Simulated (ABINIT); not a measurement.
# A GW chain in ABINIT: HgS (Cinnabar), part 3 of 3

Aim: the G0W0 gap of HgS (Cinnabar) on PBE, step by step.

ABINIT 10.8.3; PBE and many-body steps on it, plane waves. Known limits of the many-body steps: not at the basis limit; no spin-orbit coupling; coarse k mesh.

So far. Step 4 (Empty states on the mesh, 3×3×2 mesh, 311 bands): On this mesh the gap is 1.441 eV. Step 5 (Screening, 3×3×2 mesh, 303 bands, screening to 130.6 eV): Local fields lower ε∞ by 14 %. On a Γ-centred mesh this coarse the value itself is usually too large, while a short band sum pulls it down.

## (6) Self-energy, 3×3×2 mesh, 303 bands, screening to 130.6 eV

The self-energy is evaluated for the states that the input lists, and the levels follow from it, in one-shot runs by the linearised quasiparticle equation.

This step: G0W0 on PBE, plane waves, norm-conserving pseudopotentials.

The input, run.abi:

```
acell 3*1.0 Angstrom
rprim 
  4.145000000008 -0.000000000002 0.000000000000
  -2.072500000002 3.589675298694 0.000000000000
  0.000000000000 0.000000000000 9.496000000000
ntypat 2
znucl 80 16
natom 6
typat 1 1 1 2 2 2
xred 
  0.719800000000 0.000000000000 0.666666666667
  0.000000000000 0.719800000000 0.333333333333
  0.280200000000 0.280200000000 0.000000000000
  0.488900000000 0.000000000000 0.166666666667
  0.000000000000 0.488900000000 0.833333333333
  0.511100000000 0.511100000000 0.500000000000
pp_dirpath "pseudos"
pseudos "Hg.upf, S.upf"
ecut 29
ngkpt 3 3 2
nshiftk 1
shiftk 0 0 0
kptopt 1
chksymbreak 0
istwfk *1
occopt 1
irdwfk 1
optdriver 4
nband 303
gwcalctyp 0
ecutsigx 29
symsigma 1
nkptgw 1
kptgw 
  0.0000000000 0.0000000000 0.0000000000
bdgw 
  38 42
ecuteps 4.8
irdscr 1
ppmodel 1
indata_prefix "in"
outdata_prefix "out"
tmpdata_prefix "tmp"
```

On the command line:

```sh
> OMP_NUM_THREADS=1 mpirun -n 16 abinit run.abi > log
```

Numbers of over 12 decimals in the logs are rounded to 6 here.

The program printed:

```text
.Version 10.8.3 of ABINIT. v10.8.2 released Aug 2026.

 Symmetries : space group P3_2 2 1 (#154); Bravais hP (primitive hexag.)
[... echo of the input left out ...]
== DATASET  1 ==================================================================
-   mpi_nproc: 16, omp_nthreads: 1 (-1 if OMP is not activated)

--- !DatasetInfo
iteration_state: {dtset: 1, }
dimensions: {natom: 6, nkpt: 6, mband: 303, nsppol: 1, nspinor: 1, nspden: 1, mpw: 7195, }
cutoff_energies: {ecut:  29.0, pawecutdg:  -1.0, }
electrons: {nelect:   7.80000000E+01, charge:   0.00000000E+00, occopt:   1.00000000E+00, tsmear:   1.00000000E-02, }

 SIGMA: Calculation of the GW corrections

 Based on a program developped by R.W. Godby, V. Olevano, G. Onida, and L. Reining.
 Incorporated in ABINIT by V. Olevano, G.-M. Rignanese, and M. Torrent.
.Using double precision arithmetic ; gwpc =  8

[... cell and pseudopotentials left out ...]
--------------------------------------------------------------------------------

 ==== K-mesh for the wavefunctions ====
 Number of points in the irreducible wedge :     6
[... list of points left out ...]
 Together with  6 symmetry operations and time-reversal symmetry
 yields    18 points in the full Brillouin Zone.

 ==== Q-mesh for screening function ====
 Number of points in the irreducible wedge :     6
[... list of points left out ...]
 Together with  6 symmetry operations and time-reversal symmetry
 yields    18 points in the full Brillouin Zone.

 vcoul_init : cutoff-mode = AUXILIARY_FUNCTION
 q-points for optical limit:   1
     1)      0.000010    0.000020    0.000030
 setmesh: FFT mesh size selected  =    36x   36x   90
          total number of points  =       116640

 Number of electrons calculated from density =   78.0000; Expected =   78.0000
 average of density, n =  0.081805
 r_s =    1.4290
 omega_plasma =   27.5895 [eV]

 === KS Band Gaps ===
  >>>> For spin  1
   Minimum direct gap =   1.4408 [eV], located at k-point      :   0.0000  0.0000  0.0000
   Fundamental gap    =   1.4408 [eV], Top of valence bands at :   0.0000  0.0000  0.0000
                                       Bottom of conduction at :   0.0000  0.0000  0.0000
 SIGMA fundamental parameters:
 PLASMON POLE MODEL  1
 number of plane-waves for SigmaX                 7195
 number of plane-waves for SigmaC and W            473
 number of plane-waves for wavefunctions          7195
 number of bands                                   303
 number of independent spin polarizations            1
 number of spinorial components                      1
 number of k-points in IBZ                           6
 number of q-points in IBZ                           6
 number of symmetry operations                       6
 number of k-points in BZ                           18
 number of q-points in BZ                           18
 number of frequencies for dSigma/dE                 9
 frequency step for dSigma/dE [eV]                0.25
 number of omega for Sigma on real axis              0
 max omega for Sigma on real axis  [eV]           0.00
 zcut for avoiding poles [eV]                     0.10

 EPSILON^-1 parameters (SCR file):
 dimension of the eps^-1 matrix on file            473
 dimension of the eps^-1 matrix used               473
 number of plane-waves for wavefunctions          7195
 number of bands                                   303
 number of q-points in IBZ                           6
 number of frequencies                               2
 number of real frequencies                          1
 number of imag frequencies                          1

 matrix elements of self-energy operator (all in [eV])

 Perturbative Calculation

--- !SelfEnergy_ee
iteration_state: {dtset: 1, }
kpoint     : [   0.000,    0.000,    0.000, ]
spin       : 1
KS_gap     :    1.441
QP_gap     :    2.304
Delta_QP_KS:    0.864
data: !SigmaeeData |
     Band     E0 <VxcDFT>   SigX SigC(E0)      Z dSigC/dE  Sig(E)    E-E0       E
       38   5.528 -14.925 -17.528   2.096   0.789  -0.268 -15.325  -0.400   5.128
       39   5.528 -14.925 -17.528   2.096   0.789  -0.268 -15.325  -0.400   5.128
       40   6.969 -14.971 -11.802  -2.593   0.805  -0.242 -14.507   0.464   7.433
       41   8.914 -11.785  -7.668  -3.662   0.818  -0.223 -11.413   0.372   9.286
       42   8.914 -11.785  -7.668  -3.662   0.818  -0.223 -11.413   0.372   9.286

== END DATASET(S) ==============================================================
================================================================================

 -outvars: echo values of variables after computation  --------
           etotal      0.0000000000E+00
            nband         303
             nkpt           6
          spgroup         154
 [... the other variables as echoed above ...]

 Calculation completed.
```

Run time: 20 s. Hardware: 16 MPI ranks of Arm Neoverse N1, shared host; peak memory 4.3 GiB.

Numbers from this step:

- G0W0 gap on the points computed: 2.305 eV
- starting gap on the mesh: 1.441 eV
- k of the valence top: 0, 0, 0
- k of the conduction bottom: 0, 0, 0
- Z at the valence top: 0.789
- Z at the conduction bottom: 0.805
- least direct G0W0 gap on the computed points: 2.305 eV

The gap on the mesh goes from 1.44 eV to 2.30 eV, a correction of +0.86 eV.

Limits: finite bands, cutoff and mesh; no spin-orbit coupling; coarse k mesh. v1 is the top filled band, c1 the lowest empty one. Levels before and after the correction, in eV, zero at the valence-band top of each column:

```tsv
	conduction bottom	valence top
Kohn-Sham	1.44	0.00
G0W0	2.31	0.00
```

```tsv
	level	energy (eV)
Kohn-Sham	Γ v2-v1	0.000
Kohn-Sham	Γ c1	1.441
Kohn-Sham	Γ c2-c3	3.386
G0W0	Γ v2-v1	0.000
G0W0	Γ c1	2.305
G0W0	Γ c2-c3	4.158
```

## (7) Where the time went

Times are wall times on 16 MPI ranks of Arm Neoverse N1, shared host. The host was busy with other work, so they are no guide to cost.

```tsv
step	time	share	memory (GiB)
ground state	45 s	6 %	1.5
bands along the symmetry lines	90 s	13 %	1.5
empty states on the mesh	4.5 min	38 %	31
screening	4.6 min	40 %	7.3
self-energy	20 s	3 %	4.3
```

## (8) Summary of results

```json
{
  "PBE gap": "1.41 eV, indirect (only 34 meV under the direct gap)",
  "G0W0 gap on the mesh": "2.30 eV",
  "G0W0 gap over the zone (rigid shift)": "2.27 eV",
  "GW settings": "3×3×2 mesh, 303 bands, screening to 130.6 eV, Godby-Needs plasmon pole",
  "known limits": "not at the basis limit; no spin-orbit coupling; coarse k mesh"
}
```

In words: G0W0 moves the gap on the mesh from 1.44 eV to 2.30 eV (+0.86 eV), with Z of 0.79 and 0.81 at the edges. The mesh misses the band edges by 0.03 eV in all; a rigid shift gives 2.27 eV for the zone. Local fields lower the RPA ε∞ on this mesh from 9.91 to 8.53; a Γ-centred mesh this coarse tends to raise both, most where the direct gap is narrow, while a short band sum lowers them. Only 1 of the mesh's irreducible points was corrected, so a valley elsewhere could overtake. Bands and cutoff are finite, so the gap is not at the basis limit. The miss can reach some tenths of an eV and take either sign; the mesh is an error of its own. In the G0W0 run levels were corrected at 1 k point alone, so a gap called «on the mesh» is the least over those, and an edge elsewhere would be missed. The 3×3×2 mesh is coarse for this cell, which bears on the long-range parts of exchange and screening. The many-body steps are scalar-relativistic: spin-orbit coupling is not in them.

[Paths, hosts, dates, memory and timing lines, banners, echoed tables and standing remarks are left out of the program output.]

[Logs are printed without paths, hosts, clocks, repeated set-up lines and the standing remarks that a program may print on its own settings, such as how far it seeks lower states.]

[Runs of the session that timed out or met a known fault of the program may be left out.]

[Hosts, paths, dates, database ids (printed as entryN), source tags and the programs' standing remarks are cut or masked in the printed files.]

[G0W0 gaps are taken among the corrected bands and points alone; a level outside them can change the order at an edge.]

[Where the unnamed code stands beside ABINIT at settings called matched, ABINIT's density can come from a denser mesh and the files from another edition; pairs whose starting gaps differed by over 0.03 eV were left out, so agreement reads better than it is.]
